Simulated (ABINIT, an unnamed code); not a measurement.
## MgF2 (Sellaite): G0W0 on several meshes in ABINIT

Aim: the GW shift of MgF2 (Sellaite) against the k mesh.

Calculated with ABINIT 10.8.3; PBEsol and many-body steps on it, plane waves.

### 1. The structure

Symmetry: P4_2/mnm, No. 136, tetragonal system. The conventional cell has a = 4.625 Å, b = 4.625 Å, c = 3.052 Å, α = 90.00°, β = 90.00°, γ = 90.00°. Mg has 6 F at 1.98 to 2.00 Å nearest. Nearest to F lie 3 Mg at 1.98 to 2.00 Å. Farther neighbours and most contacts between anions are not listed.

The cell and positions come from the Crystallography Open Database and are kept as given unless a step says otherwise.

### 2. Empty states on the mesh, 2×2×4 mesh, 138 bands

This step: ABINIT 10.8.3; DFT, PBEsol, plane waves, norm-conserving pseudopotentials.

The sums over transitions need many empty states on a uniform mesh; this step solves for them.

The input, run.abi:

```
acell 3*1.0 Angstrom
rprim 
  4.625000000000 0.000000000000 0.000000000000
  0.000000000000 4.625000000000 0.000000000000
  0.000000000000 0.000000000000 3.052000000000
ntypat 2
znucl 12 9
natom 6
typat 1 1 2 2 2 2
xred 
  0.000000000000 0.000000000000 0.000000000000
  0.500000000000 0.500000000000 0.500000000000
  0.303000000000 0.303000000000 0.000000000000
  0.197000000000 0.803000000000 0.500000000000
  0.697000000000 0.697000000000 0.000000000000
  0.803000000000 0.197000000000 0.500000000000
pp_dirpath "pseudos"
pseudos "Mg.upf, F.upf"
ecut 38
ngkpt 2 2 4
nshiftk 1
shiftk 0 0 0
kptopt 1
chksymbreak 0
irdden 1
istwfk *1
nband 138
prtvol 0
optdriver 6
gwr_task "HDIAGO"
paral_kgb 0
occopt 1
indata_prefix "in"
outdata_prefix "out"
tmpdata_prefix "tmp"
```

Command:

```sh
$ OMP_NUM_THREADS=1 mpirun -n 4 abinit run.abi > log
```

Numbers of over 12 decimals in the logs are rounded to 6 here.

Log:

```text
.Version 10.8.3 of ABINIT. v10.8.2 released Aug 2026.

 Symmetries : space group P4_2/m n m (#136); Bravais tP (primitive tetrag.)
[... echo of the input left out ...]
== DATASET  1 ==================================================================
-   mpi_nproc: 4, omp_nthreads: 1 (-1 if OMP is not activated)

--- !DatasetInfo
iteration_state: {dtset: 1, }
dimensions: {natom: 6, nkpt: 9, mband: 138, nsppol: 1, nspinor: 1, nspden: 1, mpw: 4960, }
cutoff_energies: {ecut:  38.0, pawecutdg:  -1.0, }
[...]
Direct band gap semiconductor
 Fundamental gap:     6.970 (eV)
   VBM:    -0.021 (eV) at k: [ 0.0000E+00,  0.0000E+00,  0.0000E+00]
   CBM:     6.950 (eV) at k: [ 0.0000E+00,  0.0000E+00,  0.0000E+00]
 Direct gap:         6.970 (eV) at k: [ 0.0000E+00,  0.0000E+00,  0.0000E+00]

== END DATASET(S) ==============================================================
================================================================================

 -outvars: echo values of variables after computation  --------
           etotal      0.0000000000E+00
            nband         138
             nkpt           9
          spgroup         136
 [... the other variables as echoed above ...]

 Calculation completed.
```

The job ended after 5.8 min (4 MPI ranks of Arm Neoverse N1, shared host; peak memory 5.4 GiB; 23 min of CPU time).

Numbers from this step:

```yaml
gap: 6.970 eV
k_of_the_valence_top: 0, 0, 0
k_of_the_conduction_bottom: 0, 0, 0
least_direct_gap: 6.970 eV
k_points_computed: 9
lowest_point_of_the_top_converged_band_above_the_valence_top: 76.0978 eV
```

On this mesh the gap is 6.970 eV.

The density comes from a self-consistent run that is not shown.

### 3. Screening, 2×2×4 mesh, 67 bands, screening to 114.3 eV

The RPA dielectric matrix is built and inverted for each q.

This step: RPA screening on PBEsol, plane waves, norm-conserving pseudopotentials.

run.abi: that of step 2 with these lines changed.

```diff
@@ -24,10 +24,11 @@
 chksymbreak 0
-irdden 1
 istwfk *1
-nband 138
-prtvol 0
-optdriver 6
-gwr_task "HDIAGO"
-paral_kgb 0
 occopt 1
+irdwfk 1
+optdriver 3
+nband 67
+ecuteps 4.2
+inclvkb 2
+awtr 1
+symchi 1
 indata_prefix "in"
```

Log:

```text
.Version 10.8.3 of ABINIT. v10.8.2 released Aug 2026.

 Symmetries : space group P4_2/m n m (#136); Bravais tP (primitive tetrag.)
[... echo of the input left out ...]
== DATASET  1 ==================================================================
-   mpi_nproc: 4, omp_nthreads: 1 (-1 if OMP is not activated)

--- !DatasetInfo
iteration_state: {dtset: 1, }
dimensions: {natom: 6, nkpt: 9, mband: 67, nsppol: 1, nspinor: 1, nspden: 1, mpw: 4960, }
cutoff_energies: {ecut:  38.0, pawecutdg:  -1.0, }
electrons: {nelect:   4.80000000E+01, charge:   0.00000000E+00, occopt:   1.00000000E+00, tsmear:   1.00000000E-02, }

 SCREENING: Calculation of the susceptibility and dielectric matrices

 Based on a program developped by R.W. Godby, V. Olevano, G. Onida, and L. Reining.
 Incorporated in ABINIT by V. Olevano, G.-M. Rignanese, and M. Torrent.
.Using double precision arithmetic ; gwpc =  8

[... cell and pseudopotentials left out ...]
--------------------------------------------------------------------------------

 ==== K-mesh for the wavefunctions ====
 Number of points in the irreducible wedge :     9
[... list of points left out ...]
 Together with 16 symmetry operations and time-reversal symmetry
 yields    16 points in the full Brillouin Zone.

 ==== Q-mesh for the screening function ====
 Number of points in the irreducible wedge :     9
[... list of points left out ...]
 Together with 16 symmetry operations and time-reversal symmetry
 yields    16 points in the full Brillouin Zone.

 setmesh: FFT mesh size selected  =    36x   36x   24
          total number of points  =        31104

 vcoul_init : cutoff-mode = AUXILIARY_FUNCTION
 q-points for optical limit:   1
     1)      0.000010    0.000020    0.000030

- screening: taking advantage of time-reversal symmetry
- Maximum band index for partially occupied states nbvw = 24
- Remaining bands to be divided among processors   nbcw = 43
- Number of bands treated by each node ~10

 Number of electrons calculated from density =   48.0000; Expected =   48.0000
 average of density, n =  0.108952
 r_s =    1.2988
 omega_plasma =   31.8401 [eV]

 calculating chi0 at frequencies [eV] :
  1    0.000000E+00    0.000000E+00
  2    0.000000E+00    3.184006E+01

--------------------------------------------------------------------------------
  q-point number  1        q = ( 0.000000, 0.000000, 0.000000) [r.l.u.]
--------------------------------------------------------------------------------
[... chi0 elements left out ...]
 For q-point:  0.000010 0.000020 0.000030
  dielectric constant =   1.9492
  dielectric constant without local fields =   2.0268

  Average fulfillment of the sum rule on Im[epsilon] for q-point    1 :     27.93  [%]
[... wings left out ...]
  q-point number  2        q = ( 0.500000, 0.000000, 0.000000) [r.l.u.]
--------------------------------------------------------------------------------
[... chi0 elements left out ...]
  Average fulfillment of the sum rule on Im[epsilon] for q-point    2 :     35.57  [%]

 [... 7 further q-points ...]
```

It took 37 s on 4 MPI ranks; peak memory 1.1 GiB.

Numbers from this step:

```
ε∞ with local fields, on this mesh, along the program's q direction : 1.949
the same without local fields                                       : 2.027
plasma frequency                                                    : 31.84 eV
plane waves in the screening matrix                                 : 181
```

Local fields lower ε∞ by 4 %. On a Γ-centred mesh this coarse the value itself is usually too large, while a short band sum pulls it down.

### 4. 2×2×4

The self-energy is evaluated for the states that the input lists, and the levels follow from it, in one-shot runs by the linearised quasiparticle equation.

This step: G0W0 on PBEsol, plane waves, norm-conserving pseudopotentials.

run.abi: that of step 3 with these lines changed.

```diff
@@ -27,8 +27,15 @@
 irdwfk 1
-optdriver 3
+optdriver 4
 nband 67
+gwcalctyp 0
+ecutsigx 38
+symsigma 1
+nkptgw 1
+kptgw 
+  0.0000000000 0.0000000000 0.0000000000
+bdgw 
+  22 27
 ecuteps 4.2
-inclvkb 2
-awtr 1
-symchi 1
+irdscr 1
+ppmodel 1
 indata_prefix "in"
```

Log:

```text
.Version 10.8.3 of ABINIT. v10.8.2 released Aug 2026.

 Symmetries : space group P4_2/m n m (#136); Bravais tP (primitive tetrag.)
[... echo of the input left out ...]
== DATASET  1 ==================================================================
-   mpi_nproc: 4, omp_nthreads: 1 (-1 if OMP is not activated)

--- !DatasetInfo
iteration_state: {dtset: 1, }
dimensions: {natom: 6, nkpt: 9, mband: 67, nsppol: 1, nspinor: 1, nspden: 1, mpw: 4960, }
cutoff_energies: {ecut:  38.0, pawecutdg:  -1.0, }
electrons: {nelect:   4.80000000E+01, charge:   0.00000000E+00, occopt:   1.00000000E+00, tsmear:   1.00000000E-02, }

 SIGMA: Calculation of the GW corrections

 Based on a program developped by R.W. Godby, V. Olevano, G. Onida, and L. Reining.
 Incorporated in ABINIT by V. Olevano, G.-M. Rignanese, and M. Torrent.
.Using double precision arithmetic ; gwpc =  8

[... cell and pseudopotentials left out ...]
--------------------------------------------------------------------------------

 ==== K-mesh for the wavefunctions ====
 Number of points in the irreducible wedge :     9
[... list of points left out ...]
 Together with 16 symmetry operations and time-reversal symmetry
 yields    16 points in the full Brillouin Zone.

 ==== Q-mesh for screening function ====
 Number of points in the irreducible wedge :     9
[... list of points left out ...]
 Together with 16 symmetry operations and time-reversal symmetry
 yields    16 points in the full Brillouin Zone.

 vcoul_init : cutoff-mode = AUXILIARY_FUNCTION
 q-points for optical limit:   1
     1)      0.000010    0.000020    0.000030
 setmesh: FFT mesh size selected  =    50x   50x   36
          total number of points  =        90000

 Number of electrons calculated from density =   48.0000; Expected =   48.0000
 average of density, n =  0.108952
 r_s =    1.2988
 omega_plasma =   31.8401 [eV]

 === KS Band Gaps ===
  >>>> For spin  1
   Minimum direct gap =   6.9702 [eV], located at k-point      :   0.0000  0.0000  0.0000
   Fundamental gap    =   6.9702 [eV], Top of valence bands at :   0.0000  0.0000  0.0000
                                       Bottom of conduction at :   0.0000  0.0000  0.0000
 SIGMA fundamental parameters:
 PLASMON POLE MODEL  1
 number of plane-waves for SigmaX                 4905
 number of plane-waves for SigmaC and W            181
 number of plane-waves for wavefunctions          4905
 number of bands                                    67
 number of independent spin polarizations            1
 number of spinorial components                      1
 number of k-points in IBZ                           9
 number of q-points in IBZ                           9
 number of symmetry operations                      16
 number of k-points in BZ                           16
 number of q-points in BZ                           16
 number of frequencies for dSigma/dE                 9
 frequency step for dSigma/dE [eV]                0.25
 number of omega for Sigma on real axis              0
 max omega for Sigma on real axis  [eV]           0.00
 zcut for avoiding poles [eV]                     0.10

 EPSILON^-1 parameters (SCR file):
 dimension of the eps^-1 matrix on file            181
 dimension of the eps^-1 matrix used               181
 number of plane-waves for wavefunctions          4905
 number of bands                                    67
 number of q-points in IBZ                           9
 number of frequencies                               2
 number of real frequencies                          1
 number of imag frequencies                          1

 matrix elements of self-energy operator (all in [eV])

 Perturbative Calculation

--- !SelfEnergy_ee
iteration_state: {dtset: 1, }
kpoint     : [   0.000,    0.000,    0.000, ]
spin       : 1
KS_gap     :    6.970
QP_gap     :   11.370
Delta_QP_KS:    4.400
data: !SigmaeeData |
     Band     E0 <VxcDFT>   SigX SigC(E0)      Z dSigC/dE  Sig(E)    E-E0       E
       22  -0.351 -22.895 -30.677   4.927   0.834  -0.199 -25.275  -2.380  -2.731
       23  -0.351 -22.895 -30.677   4.927   0.834  -0.199 -25.275  -2.380  -2.731
       24  -0.021 -22.939 -30.833   5.026   0.833  -0.201 -25.326  -2.387  -2.408
       25   6.950 -11.307  -6.574  -2.497   0.900  -0.111  -9.294   2.013   8.962
       26  12.066 -10.490  -5.054  -2.735   0.899  -0.112  -8.062   2.428  14.494
       27  12.066 -10.490  -5.054  -2.735   0.899  -0.112  -8.062   2.428  14.494

== END DATASET(S) ==============================================================
================================================================================

 -outvars: echo values of variables after computation  --------
           etotal      0.0000000000E+00
            nband          67
             nkpt           9
          spgroup         136
 [... the other variables as echoed above ...]

 Calculation completed.
```

The job ended after 6.7 s (4 MPI ranks; peak memory 0.81 GiB).

This step gave:

```yaml
g0w0_gap_on_the_points_computed: 11.37 eV
starting_gap_on_the_mesh: 6.970 eV
k_of_the_valence_top: 0, 0, 0
k_of_the_conduction_bottom: 0, 0, 0
z_at_the_valence_top: 0.833
z_at_the_conduction_bottom: 0.9
least_direct_g0w0_gap_on_the_computed_points: 11.37 eV
```

The gap on the mesh goes from 6.97 eV to 11.37 eV, a correction of +4.40 eV.

### 5. Empty states on the mesh, 2×2×2 mesh, 73 bands

This step: DFT, PBEsol, plane waves, norm-conserving pseudopotentials.

run.abi: that of step 4 with these lines changed.

```diff
@@ -19,3 +19,3 @@
 ecut 38
-ngkpt 2 2 4
+ngkpt 2 2 2
 nshiftk 1
@@ -24,18 +24,10 @@
 chksymbreak 0
+iscf -2
+irdden 1
 istwfk *1
-occopt 1
-irdwfk 1
-optdriver 4
-nband 67
-gwcalctyp 0
-ecutsigx 38
-symsigma 1
-nkptgw 1
-kptgw 
-  0.0000000000 0.0000000000 0.0000000000
-bdgw 
-  22 27
-ecuteps 4.2
-irdscr 1
-ppmodel 1
+nband 73
+nbdbuf 6
+tolwfr 1e-09
+nstep 60
+prtvol 0
 indata_prefix "in"
```

Log:

```text
.Version 10.8.3 of ABINIT. v10.8.2 released Aug 2026.

 Symmetries : space group P4_2/m n m (#136); Bravais tP (primitive tetrag.)
[... echo of the input left out ...]
== DATASET  1 ==================================================================
-   mpi_nproc: 4, omp_nthreads: 1 (-1 if OMP is not activated)

--- !DatasetInfo
iteration_state: {dtset: 1, }
dimensions: {natom: 6, nkpt: 6, mband: 73, nsppol: 1, nspinor: 1, nspden: 1, mpw: 4960, }
cutoff_energies: {ecut:  38.0, pawecutdg:  -1.0, }
[...]
1.38511    1.40634    1.40634    1.42326    1.42898    1.47121    1.48421    1.49735
   1.50488    1.50488    1.52861    1.58816    1.58816    1.67971    1.71176    1.75500
   1.75589
 prteigrs : prtvol=0 or 1, do not print more k-points.

== END DATASET(S) ==============================================================
================================================================================

 -outvars: echo values of variables after computation  --------
            nband          73
             nkpt           6
          spgroup         136
 [... the other variables as echoed above ...]

 Calculation completed.
```

Run time: 24 s. Hardware: 4 MPI ranks; peak memory 0.3 GiB; 97 s of CPU time.

Numbers from this step:

```
gap                                                           : 6.970 eV
k of the valence top                                          : 0, 0, 0
k of the conduction bottom                                    : 0, 0, 0
least direct gap                                              : 6.970 eV
k points computed                                             : 6
lowest point of the top converged band, above the valence top : 41.62 eV
```

On this mesh the gap is 6.970 eV.

### 6. Screening, 2×2×2 mesh, 67 bands, screening to 114.3 eV

This step: RPA screening on PBEsol, plane waves, norm-conserving pseudopotentials.

run.abi: that of step 5 with these lines changed.

```diff
@@ -24,10 +24,11 @@
 chksymbreak 0
-iscf -2
-irdden 1
 istwfk *1
-nband 73
-nbdbuf 6
-tolwfr 1e-09
-nstep 60
-prtvol 0
+occopt 1
+irdwfk 1
+optdriver 3
+nband 67
+ecuteps 4.2
+inclvkb 2
+awtr 1
+symchi 1
 indata_prefix "in"
```

Log:

```text
.Version 10.8.3 of ABINIT. v10.8.2 released Aug 2026.

 Symmetries : space group P4_2/m n m (#136); Bravais tP (primitive tetrag.)
[... echo of the input left out ...]
== DATASET  1 ==================================================================
-   mpi_nproc: 4, omp_nthreads: 1 (-1 if OMP is not activated)

--- !DatasetInfo
iteration_state: {dtset: 1, }
dimensions: {natom: 6, nkpt: 6, mband: 67, nsppol: 1, nspinor: 1, nspden: 1, mpw: 4960, }
cutoff_energies: {ecut:  38.0, pawecutdg:  -1.0, }
electrons: {nelect:   4.80000000E+01, charge:   0.00000000E+00, occopt:   1.00000000E+00, tsmear:   1.00000000E-02, }

 SCREENING: Calculation of the susceptibility and dielectric matrices

 Based on a program developped by R.W. Godby, V. Olevano, G. Onida, and L. Reining.
 Incorporated in ABINIT by V. Olevano, G.-M. Rignanese, and M. Torrent.
.Using double precision arithmetic ; gwpc =  8

[... cell and pseudopotentials left out ...]
--------------------------------------------------------------------------------

 ==== K-mesh for the wavefunctions ====
 Number of points in the irreducible wedge :     6
[... list of points left out ...]
 Together with 16 symmetry operations and time-reversal symmetry
 yields     8 points in the full Brillouin Zone.

 ==== Q-mesh for the screening function ====
 Number of points in the irreducible wedge :     6
[... list of points left out ...]
 Together with 16 symmetry operations and time-reversal symmetry
 yields     8 points in the full Brillouin Zone.

 setmesh: FFT mesh size selected  =    36x   36x   24
          total number of points  =        31104

 vcoul_init : cutoff-mode = AUXILIARY_FUNCTION
 q-points for optical limit:   1
     1)      0.000010    0.000020    0.000030

- screening: taking advantage of time-reversal symmetry
- Maximum band index for partially occupied states nbvw = 24
- Remaining bands to be divided among processors   nbcw = 43
- Number of bands treated by each node ~10

 Number of electrons calculated from density =   48.0000; Expected =   48.0000
 average of density, n =  0.108952
 r_s =    1.2988
 omega_plasma =   31.8401 [eV]

 calculating chi0 at frequencies [eV] :
  1    0.000000E+00    0.000000E+00
  2    0.000000E+00    3.184006E+01

--------------------------------------------------------------------------------
  q-point number  1        q = ( 0.000000, 0.000000, 0.000000) [r.l.u.]
--------------------------------------------------------------------------------
[... chi0 elements left out ...]
 For q-point:  0.000010 0.000020 0.000030
  dielectric constant =   2.0501
  dielectric constant without local fields =   2.1332

  Average fulfillment of the sum rule on Im[epsilon] for q-point    1 :     27.99  [%]
[... wings left out ...]
  q-point number  2        q = ( 0.500000, 0.000000, 0.000000) [r.l.u.]
--------------------------------------------------------------------------------
[... chi0 elements left out ...]
  Average fulfillment of the sum rule on Im[epsilon] for q-point    2 :     35.66  [%]

 [... 4 further q-points ...]
```

Elapsed: 18 s, on 4 MPI ranks; peak memory 0.79 GiB; 74 s of CPU time.

Numbers from this step:

```
ε∞ with local fields, on this mesh, along the program's q direction : 2.050
the same without local fields                                       : 2.133
plasma frequency                                                    : 31.84 eV
plane waves in the screening matrix                                 : 181
```

[end of part 1 of 2]

[Paths, hosts, dates, memory and timing lines, banners, echoed tables and standing remarks are left out of the program output.]

[Logs are printed without paths, hosts, clocks, repeated set-up lines and the standing remarks that a program may print on its own settings, such as how far it seeks lower states.]

[Runs of the session that timed out or met a known fault of the program may be left out.]

[Hosts, paths, dates, database ids (printed as entryN), source tags and the programs' standing remarks are cut or masked in the printed files.]

[G0W0 gaps are taken among the corrected bands and points alone; a level outside them can change the order at an edge.]

[Where the unnamed code stands beside ABINIT at settings called matched, ABINIT's density can come from a denser mesh and the files from another edition; pairs whose starting gaps differed by over 0.03 eV were left out, so agreement reads better than it is.]
